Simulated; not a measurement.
# Electron–phonon scattering in YbAs (Fm-3m)

Aim: how strongly do electrons couple to phonons in YbAs (Fm-3m), and what resistivity does that give?

Program: an electronic-structure code. Level of theory: DFT PBE, scalar-relativistic, plane waves, PAW. Results are calculated unless marked as measured.

**What experiment says.**

For YbAs (earlier literature measurement), “Thermal Properties of Heavy Fermion Compound YbP” (2001, arxiv:cond-mat/0107085) quotes earlier work: Sommerfeld coefficient γ (electronic specific heat coefficient) 270 mJ/(mol K²).

## (1) Starting point

It takes space group Fm-3m (No. 225, cubic). The conventional cell has a = 5.698 Å, b = 5.698 Å, c = 5.698 Å, α = 90.00°, β = 90.00°, γ = 90.00°. Nearest to Yb lie 6 As at 2.85 Å. Nearest to As lie 6 Yb at 2.85 Å. Farther neighbours are not listed.

As a file:

```cif
data_structure
_symmetry_space_group_name_H-M 'P 1'
_symmetry_Int_Tables_number 1
_cell_length_a 4.0291
_cell_length_b 4.0291
_cell_length_c 4.0291
_cell_angle_alpha 60.000
_cell_angle_beta 60.000
_cell_angle_gamma 60.000
_cell_volume 46.25
loop_
_atom_site_label
_atom_site_type_symbol
_atom_site_fract_x
_atom_site_fract_y
_atom_site_fract_z
_atom_site_occupancy
Yb1 Yb 0.00000 0.00000 0.00000 1
As2 As 0.50000 0.50000 0.50000 1
```

## (2) A first look on a coarse mesh

A single point on a coarse mesh shows the starting pressure, whether the crystal is a metal and what a step costs.

The input, input.yaml:

```yaml
crystal:
  lattice:
    - [0.0, 2.849, 2.849]
    - [2.849, 0.0, 2.849]
    - [2.849, 2.849, 0.0]
  atoms:
    - { symbol: Yb, position: [0.0, 0.0, 0.0] }
    - { symbol: As, position: [0.5, 0.5, 0.5] }
kpoints:
  mp_grid: { grid: [6, 6, 6] }
hamiltonian:
  xc: pbe
scf:
  occupations: { method: gaussian, width: 0.1 }
output:
  forces: true
  stress: true
  eigenvalues: true
```

Started as:

```
dft run input.yaml --threads 4 --pin off --max-ram 10240MiB --backend cpu --events-out ev --progress --plain --runs-dir out
```

Numbers of over 12 decimals in the logs are rounded to 6 here.

Output:

```text
[the first part of the log is left out]
Internal energy: -18653.400151 eV  (E = F + TS)
E sigma→0 (E₀):  -18653.405959 eV
Entropy (-TS):   -0.011616 eV (-5.808 meV/atom)
Fermi energy:    12.383505 eV
--- Per-component energies (eV) ---
  E_band       = -134.033404
  E_kinetic    = 468.497710
  E_local      = -7307.761163  (includes V_loc(G=0)·N_el)
  E_nonlocal   = -141.025209
  E_hartree    = 3384.385787
  E_xc         = -248.147576
  E_vxc        = -290.061569  (∫ρ·V_xc dr)
  E_paw        = -9177.513670  (= ΣΔE_a)
  E_vpaw       = 367.552593  (= ΣTr[D̂ρ^β])
  E_aug_tail   = 0.000011  (compensation charges beyond the density's cutoff)
  E_ewald      = -5631.836041
  E_smearing   = -0.011616  (= −TS)
  E_closure    = -0.000000  (closes the sum)
  Σ components = -18653.411767   (vs F -18653.411767, Δ=0.00e0)
--- Forces (eV/Å), atoms counted from 1 ---
  atom   1  Yb     0.00000000    -0.00000000    -0.00000000
  atom   2  As     0.00000000    -0.00000000     0.00000000
  max |Σ_I F_I| component: 4.21e-30 eV/Å
--- Stress (GPa, compression-positive) ---
        3.545734      -0.000000      -0.000000
       -0.000000       3.545734      -0.000000
        0.000000      -0.000000       3.545734
  P = ⅓ Tr σ = 3.5457 GPa (35.457 kbar)
--- Band table (eV; the first three rows and the last of 16) ---
  k-point 0: bands = ["-38.6402", "-21.7569", "-21.7569", "-21.7423", "-21.7423", "-21.7423", "-10.8153", "-10.8153", "-10.8153", "1.5429", "11.6572", "11.6572", "11.6572", "12.0163", "12.0549", "12.0549", "12.0549", "13.9263", "13.9263", "13.9263", "15.2439", "15.2439", "15.2439", "16.2697"]
  k-point 1: bands = ["-38.6389", "-21.7572", "-21.7572", "-21.7422", "-21.7421", "-21.7421", "-10.8661", "-10.8181", "-10.8181", "1.8781", "11.1144", "11.6115", "11.6115", "12.0201", "12.0357", "12.0357", "12.0556", "12.4254", "12.9392", "12.9392", "15.5801", "15.8144", "15.8144", "17.7644"]
  k-point 2: bands = ["-38.6362", "-21.7578", "-21.7578", "-21.7421", "-21.7416", "-21.7416", "-10.9650", "-10.8237", "-10.8237", "2.6794", "9.2400", "11.3746", "11.3746", "11.9861", "12.0036", "12.0036", "12.0570", "12.0829", "12.1386", "12.1386", "16.1128", "17.0846", "17.0846", "19.7626"]
  k-point 15: bands = ["-38.6333", "-21.7570", "-21.7561", "-21.7423", "-21.7412", "-21.7406", "-10.9497", "-10.9024", "-10.8814", "2.9372", "10.2343", "10.7241", "10.9114", "11.9712", "11.9901", "12.0004", "12.0020", "12.0413", "12.0888", "12.1959", "15.2616", "17.1894", "18.0682", "19.2122"]
```

Wall time 0.48 s (4 threads of Arm Neoverse V2, shared host); peak memory 0.32 GiB.

This step gave:

```yaml
pressure: 3.546 GPa
volume_per_atom: 23.12 Å³
metallic_on_mesh: yes
gap_on_the_k_mesh: 0 eV
```

The start is at 3.5 GPa on this mesh and has no gap.

## (3) Relaxing cell and atoms

Lattice constant and positions set the bands and the force constants, so the cell is relaxed first.

input.yaml, the sections that differ from step 2:

```yaml
kpoints:
  mp_grid: { grid: [10, 10, 10] }
relax:
  adjacent_minimum: "off"
  f_tol: 0.005
  max_steps: 80
  cell: { stress_tol: 0.05 }
# crystal, hamiltonian, scf, output: as in step 2
```

Output:

```text
[...]
Crystal: 2 atoms, lattice volume = 46.250 Å³
Basis set: ecut = 420 eV, 893 PW (Γ), exchange–correlation on 54×54×54 points (8 copies of the dense FFT grid, shifted against one another)
Bands: 24, of which v1, the nominal top of the filled ones, is band 20 counted from 1 (19 counted from 0)
Symmetry: 48 space group operations
[...]
k-points: 47 of 1000
[...]
SCF iter   1: F=—  HF=-18653.401125 eV  |F-HF|=—  |Δ(HF+E_count)|=         —  Δρ=4.95e-3  dr2=1.05e-2  ethr=1.77e-3  ⟨swp⟩=5.3  Hψ=4663  notcnv=0
[...]
SCF iter   8: F=-18653.397510 eV  HF=-18653.397510 eV  |F-HF|=4.15e-8  |Δ(HF+E_count)|=   6.05e-7  Δρ=7.01e-6  dr2=2.26e-8  ethr=2.56e-10  ⟨swp⟩=7.0  Hψ=6250  notcnv=0
SCF 1 converged in 8 iterations: F = -18653.397510 eV  dr2 = 2.26e-8
[...]
relax step   1: F+E_penalty+E_count = -18653.39750989 eV  Δ(F+E_penalty+E_count) = +0.000e0 eV  max|allowed force component| = 4.799e-30 eV/Å  Δτ_max = 0.0000 Å  P = +3.646 GPa  Ω = 46.250 Å³  (8 SCF iters, dr2 threshold 1.00e-7 eV, accepted)
Crystal: 2 atoms, lattice volume = 50.838 Å³
Basis set: ecut = 420 eV, 965 PW (Γ), exchange–correlation on 54×54×54 points (8 copies of the dense FFT grid, shifted against one another)
[...]
iter 1 solved again at ethr=1.39e-3 eV; its pass at ethr=3.10e-3 eV (dr2=5.44e-1 eV) is discarded
[...]
SCF iter   9: F=-18653.413436 eV  HF=-18653.413436 eV  |F-HF|=2.42e-9  |Δ(HF+E_count)|=   9.43e-8  Δρ=4.19e-6  dr2=1.09e-8  ethr=5.13e-10  ⟨swp⟩=4.9  Hψ=5786  notcnv=0
SCF 2 converged in 9 iterations: F = -18653.413436 eV  dr2 = 1.09e-8
relax step   2: F+E_penalty+E_count = -18653.41343649 eV  Δ(F+E_penalty+E_count) = -1.593e-2 eV  max|allowed force component| = 3.123e-31 eV/Å  Δτ_max = 0.0000 Å  P = -2.040 GPa  Ω = 50.838 Å³  energy of the carried Pulay correction = -5.674e-4 eV  (9 SCF iters, dr2 threshold 2.00e-7 eV, accepted)
Crystal: 2 atoms, lattice volume = 49.091 Å³
Basis set: ecut = 420 eV, 941 PW (Γ), exchange–correlation on 54×54×54 points (8 copies of the dense FFT grid, shifted against one another)
[...]
SCF iter   7: F=-18653.426112 eV  HF=-18653.426112 eV  |F-HF|=1.28e-7  |Δ(HF+E_count)|=   2.47e-7  Δρ=1.58e-5  dr2=7.25e-8  ethr=5.13e-10  ⟨swp⟩=6.6  Hψ=7490  notcnv=0
SCF 3 converged in 7 iterations: F = -18653.426112 eV  dr2 = 7.25e-8
relax step   3: F+E_penalty+E_count = -18653.42611153 eV  Δ(F+E_penalty+E_count) = -1.268e-2 eV  max|allowed force component| = 1.315e-29 eV/Å  Δτ_max = 0.0000 Å  P = -0.190 GPa  Ω = 49.091 Å³  energy of the carried Pulay correction = -3.577e-4 eV  (7 SCF iters, dr2 threshold 2.00e-7 eV, accepted)
[...]
relax step   4: F+E_penalty+E_count = -18653.42622842 eV  Δ(F+E_penalty+E_count) = -1.169e-4 eV  max|allowed force component| = 7.100e-30 eV/Å  Δτ_max = 0.0000 Å  P = +0.013 GPa  Ω = 48.918 Å³  energy of the carried Pulay correction = -3.366e-4 eV  (6 SCF iters, dr2 threshold 9.05e-8 eV, accepted)
Basis set: ecut = 420 eV, 941 PW (Γ), exchange–correlation on 60×60×60 points (8 copies of the dense FFT grid, shifted against one another)
[...]
SCF iter   7: F=-18653.426597 eV  HF=-18653.426597 eV  |F-HF|=7.28e-12  |Δ(HF+E_count)|=  1.46e-11  Δρ=1.01e-7  dr2=7.21e-12  ethr=1.00e-12  ⟨swp⟩=6.0  Hψ=7148  notcnv=0
SCF 5 converged in 7 iterations: F = -18653.426597 eV  dr2 = 7.21e-12
relax step   5: F+E_penalty+E_count = -18653.42659735 eV  Δ(F+E_penalty+E_count) = -3.689e-4 eV  max|allowed force component| = 9.861e-31 eV/Å  Δτ_max = 0.0000 Å  P = +0.017 GPa  Ω = 48.918 Å³  stress off target by 1.72e-2 GPa  SCF on the basis re-selected at this cell (its energy is not comparable with the rows above)  (7 SCF iters)
basis re-selected at this cell: Δ(F+E_penalty+E_count) = -3.689e-4 eV, ΔP = +0.005 GPa vs the last step (what re-selecting the basis moved, of the pressure what is left beyond the Pulay correction that the steps carried, after the strain that the cell walked since its last selection, with what the two solves' SCF thresholds leave and, on support functions, any second-order correction that the steps lacked; it is no measure of the basis error at this ecutwfc). The dense FFT grid was sized anew with the basis: this SCF ran on 30×30×30 points, the steps before it on 27×27×27, so part of this shift can come from that change (see relax.cell in the input reference). [rest of the remark cut]
SCF converged after 7 iterations
Free energy (F): -18653.426597 eV
[...]
Internal energy: -18653.409469 eV  (E = F + TS)
E sigma→0 (E₀):  -18653.418033 eV
Entropy (-TS):   -0.017128 eV (-8.564 meV/atom)
Fermi energy:    11.484458 eV
[...]
--- Stress (GPa, compression-positive) ---
        0.017184      -0.000000      -0.000000
       -0.000000       0.017184      -0.000000
       -0.000000      -0.000000       0.017184
  P = ⅓ Tr σ = 0.0172 GPa (0.172 kbar)
--- Band table (eV; the first three rows and the last of 47) ---
  k-point 0: bands = [... 16 lower, 11.1742, 12.9379, 12.9379, 12.9379, 14.4352, 14.4352, 14.4352, 15.3421]
  k-point 1: bands = [... 16 lower, 11.1744, 12.1014, 12.5077, 12.5077, 14.5992, 14.6633, 14.6633, 15.9542]
  k-point 2: bands = [... 16 lower, 11.1750, 11.3611, 11.8385, 11.8385, 14.7178, 15.1600, 15.1600, 17.1970]
  k-point 46: bands = [... 16 lower, 11.1298, 11.1492, 11.2100, 11.2706, 14.9354, 16.1529, 16.5792, 18.1876]
--- Relaxed structure (4 steps of the walk, 4 accepted, 1 SCFs on fresh bases) ---
  F+E_penalty+E_count = -18653.42659735 eV   max|allowed force component| = 9.861e-31 eV/Å   (the final SCF, on the basis selected at the relaxed cell)
  cell:  # Å, volume = 48.9178 Å³
    - [0, 2.902768, 2.902768]
    - [2.902768, 0, 2.902768]
    - [2.902768, 2.902768, 0]
  atoms:
    - { symbol: Yb, position: [0, 0, 0] }
    - { symbol: As, position: [0.5, 0.5, 0.5] }
```

It took 4.3 s on 4 threads; peak memory 0.41 GiB.

Relaxation path:

```csv
step,energy less that of the first step (eV),largest force component (eV/Å),pressure (GPa),volume (Å³)
1,0.0000,0.0000,3.65,46.25
2,-0.0159,0.0000,-2.04,50.84
3,-0.0286,0.0000,-0.19,49.09
4,-0.0287,0.0000,0.01,48.92
5*,-0.0291,0.0000,0.02,48.92
```

Relaxation steps marked * repeat the geometry before them on a plane-wave basis chosen anew for their cell, so energy and pressure can jump there.

The run keeps the 48 symmetry operations that it works with, so distortions that break them were not tested.

```csv
"conventional cell, symmetrised",before,after,change
a (Å),5.698,5.806,+1.9 %
b (Å),5.698,5.806,+1.9 %
c (Å),5.698,5.806,+1.9 %
volume (Å³/atom),23.12,24.46,+5.8 %
```

The relaxed structure:

```
Yb As
1.0
     0.00000    2.90277    2.90277
     2.90277    0.00000    2.90277
     2.90277    2.90277    0.00000
Yb As
1 1
Direct
  0.00000 0.00000 0.00000
  0.50000 0.50000 0.50000
```

Numbers from this step:

```
pressure        : 0.01718 GPa
volume per atom : 24.46 Å³
```

The largest force is now zero by symmetry and the largest stress component 0.017 GPa, small enough for phonons.

## (4) Phonons: q 2×2×2, k 6×6×6

Before any scattering is computed, the phonons show whether the structure is a minimum.

The input, input.yaml:

```yaml
crystal:
  lattice:
    - [0.0, 2.9027676133, 2.9027676133]
    - [2.9027676133, 0.0, 2.9027676133]
    - [2.9027676133, 2.9027676133, 0.0]
  atoms:
    - { symbol: Yb, position: [0.0, 0.0, 0.0] }
    - { symbol: As, position: [0.5, 0.5, 0.5] }
kpoints:
  mp_grid: { grid: [6, 6, 6] }
hamiltonian:
  xc: pbe
scf:
  occupations: { method: methfessel_paxton, width: 0.2 }
output:
  eigenvalues: true
phonons:
  method: dfpt
  qmesh: [2, 2, 2]
  temperatures: { t_max: 1000, t_step: 50 }
  qpath:
    path:
      - [[0.0, 0.0, 0.0], [0.5, 0.0, 0.5], [0.625, 0.25, 0.625]]
      - [[0.375, 0.375, 0.75], [0.0, 0.0, 0.0], [0.5, 0.5, 0.5], [0.5, 0.25, 0.75], [0.5, 0.0, 0.5]]
    npoints: 10
```

Output:

```text
[...]
Crystal: 2 atoms, lattice volume = 48.918 Å³
Basis set: ecut = 420 eV, 941 PW (Γ), exchange–correlation on 60×60×60 points (8 copies of the dense FFT grid, shifted against one another)
Bands: 24, of which v1, the nominal top of the filled ones, is band 20 counted from 1 (19 counted from 0)
Symmetry: 48 space group operations
k-points: 16 of 216
[...]
SCF iter   1: F=—  HF=-18654.157614 eV  |F-HF|=—  |Δ(HF+E_count)|=         —  Δρ=1.15e-1  dr2=6.91e0  ethr=3.10e-3  ⟨swp⟩=4.6  Hψ=1515  notcnv=0
[...]
SCF iter  17: F=-18653.397143 eV  HF=-18653.397143 eV  |F-HF|=0.00e0  |Δ(HF+E_count)|=    0.00e0  S|Δr|=    0.00e0  Δρ=5.48e-8  dr2=1.24e-12  ethr=1.00e-12  ⟨swp⟩=6.0  Hψ=1714  notcnv=0
SCF 1 converged in 17 iterations: F = -18653.397143 eV  dr2 = 1.24e-12
[...]
phonons: the bands overlap, so this run is a metal and interpolates without the dipole-dipole term. If the crystal is really an insulator or semiconductor, its LO-TO splitting is missing
NSCF: frozen V_eff on 16 k-points
[...]
DFPT response loops at q = (0, 0, 0) (fractional): preconditioner auto → Kerker (q_TF=auto, 2.627 Å⁻¹) (partly filled bands, converged f_vac=0.000); β = 1.00, the filter's whole step (`scf.mixing.beta` (0.50) is not read by the response loops under this deck's `scf.mixing.preconditioner`; to damp them name `kerker` or `kerker_dos`, under which they read `scf.mixing.beta`, and type it under 1.00, their step now; both keys bind the ground state too); Broyden in place of MSR1
[...]
SCF converged after 17 iterations
Stability not checked: this state was not tested for a lower state beside it, because cold or Methfessel-Paxton smearing, or corrected tetrahedra, fill the levels in a way that the test cannot read (fill_not_monotonic; see scf.lower_state_search)
Free energy (F): -18653.397143 eV
[...]
Internal energy: -18653.503423 eV  (E = F + TS)
E sigma→0 (E₀):  -18653.423713 eV
Entropy (-TS):   0.106279 eV (53.140 meV/atom)
Fermi energy:    11.499686 eV
[...]
--- Band table (eV; the first three rows and the last of 16) ---
  k-point 0: bands = [... 16 lower, 11.2931, 12.9476, 12.9476, 12.9476, 14.4515, 14.4515, 14.4515, 15.3390]
  k-point 1: bands = [... 16 lower, 11.2937, 11.5940, 12.0805, 12.0805, 14.6803, 14.9859, 14.9859, 16.7604]
  k-point 2: bands = [... 16 lower, 11.2950, 11.3230, 11.3604, 11.3604, 15.1702, 16.1861, 16.1861, 18.5807]
  k-point 15: bands = [... 16 lower, 11.2458, 11.2830, 11.3339, 11.4103, 14.4023, 16.1283, 17.0924, 18.1049]
--- Phonons (Γ-DFPT): 2 representative perturbations + reference (Σ response iterations 6) ---
  ASR residual: 2.177e-6 → 0.000e0 eV/Å²; symmetrization residual: 7.976e-6 eV/Å²
  ASR residual per site (eV/Å²): 9.71e-7 2.18e-6
  Γ frequencies (cm⁻¹): 0.00 0.00 0.00 160.83 160.83 160.83
--- Phonons (arbitrary-q DFPT): 3 irreducible q on the 2×2×2 mesh ---
  q = [0.0000, 0.0000, 0.0000] (star 1, of the zone-centre solve; hermiticity 3.21e-6, symmetrization 1.03e-11): -0.00 0.00 0.00 160.83 160.83 160.83
  q = [0.0000, 0.0000, -0.5000] (star 4, 2 solved perturbations on 68 of 216 k-point pairs; hermiticity 4.66e-13, symmetrization 3.48e-12): 90.22 90.22 111.69 133.41 133.41 145.65
  q = [0.0000, -0.5000, -0.5000] (star 3, 4 solved perturbations in 152 linear systems a pass and spin channel, the states on 46 of 216 k-point pairs; hermiticity 8.32e-7, symmetrization 1.18e-12): 60.40 60.40 83.31 161.05 161.05 166.17
  sum rule: each row above includes the acoustic sum rule's correction from the zone centre's row sums; it moved no ω² by more than (0.09 cm⁻¹)²
  mesh force constants: q→R imaginary residual 4.13e-17; ASR residual 2.177e-6 → 0.000e0 eV/Å²; symmetrization residual 5.329e-15 eV/Å²
  interpolated dispersion: 62 rows × 6 modes
  density of states and harmonic sums: on the 18×18×18 q-mesh, interpolated from the force constants of a 2×2×2 supercell (no non-analytic term)
  largest difference from the sums on the solved wave vectors: F 9.56e-2 eV, S 1.28e-4 and C_V 3.23e-5 eV/K
  zero-point energy: 0.042390 eV/cell   skipped modes (ω ≤ 0): 3   left out of the sums: 8.57e-5 of the cell's modes: C_V's classical limit lies that fraction below 3 k_B per atom; for a crystal, a wire or a layer, F and S can be off by more, and a phonons.interpolated_qmesh denser along its periods is the remedy for the sampling
```

Wall time 13 s (4 threads); peak memory 0.57 GiB.

This step gave:

```yaml
zero_point_energy: 0.04239 eV/cell
share_of_imaginary_modes_in_the_plain_interpolation_between_solved_wavevectors: 0
highest_frequency_solved_or_plainly_interpolated: 166.2 cm⁻¹
debye_temperature_second_moment: 224 K
```

Solved on the 2×2×2 mesh alone; all other wavevectors are interpolated. Phonon branches along the path, in cm⁻¹:

```csv
point,branch 1,branch 2,branch 3,branch 4,branch 5,branch 6
Γ,0,0,0,161,161,161
halfway,41,41,97,143,160,160
X,60,60,83,161,161,166
halfway,65,68,82,158,159,165
U,75,77,84,151,155,164
jump to K,75,77,84,151,155,164
halfway,45,76,90,142,149,160
Γ,0,0,0,161,161,161
halfway,57,57,73,150,150,156
L,90,90,112,133,133,146
halfway,80,82,100,138,152,154
W,72,72,97,140,162,162
halfway,64,78,80,153,161,165
X,60,60,83,161,161,166
```

The phonon branches as a text plot (rows in cm⁻¹):

```
    163 |**********************************              ********
    156 |  *     *     ****      ****    *****        ***     *
    149 |   *** *         ***   **          ***********     **
    142 |      *           ******             *     *  *****
    135 |                    ***               ********
    128 |
    121 |
    114 |                                        *
    107 |                    **                 * ***
    100 |       *           *  *               *     ******
     93 |      * *         * ** *             *  *         *
     87 |    **   ****    * *  *             *  * ****      *   *
     80 |             ******    **             *     ****   ****
     73 |               ****                * *         ****  *
     66 |   *          **   *    *           *              ****
     59 |         *****      **   **       **                  **
     52 |        *             *  **
     45 |  *    *               *         **
     38 |      *                 *  *     *
     31 |    **                   ***    *
     24 | * *                            *
     17 |  *                        **  *
     10 | *                          *  *
      3 |*                            **
         Γ           X  U|K            Γ         L        W     X
```

Lowest modes at the softest wavevector of the mesh. Modes at q = (0.000, 0.500, 0.500), with each element's share of the kinetic energy:

```csv
mode,frequency (cm⁻¹),Yb %,As %
1,60.4,74,26
2,60.4,74,26
3,83.3,79,21
4,161.1,26,74
5,161.1,26,74
6,166.2,21,79
```

Displacements in mode 1 (60.4 cm⁻¹), the largest set to 1, in the home cell:
```
Yb1  0.00  0.32  1.00
As2  0.00 -0.29 -0.90
```

Displacements in mode 6 (166.2 cm⁻¹), the largest set to 1, in the home cell:
```
Yb1  0.34  0.00  0.00
As2 -1.00  0.00  0.00
```

Among the solved wavevectors the lowest mode, translations apart, is 60.4 cm⁻¹, so these are real on this k mesh.

(Part 1 of 3 ends here.)

[Logs are printed without paths, hosts, clocks, repeated set-up lines and the standing remarks that a program may print on its own settings, such as how far it seeks lower states.]

[Hosts, paths, dates, database ids (printed as entryN), source tags and the programs' standing remarks are cut or masked in the printed files.]
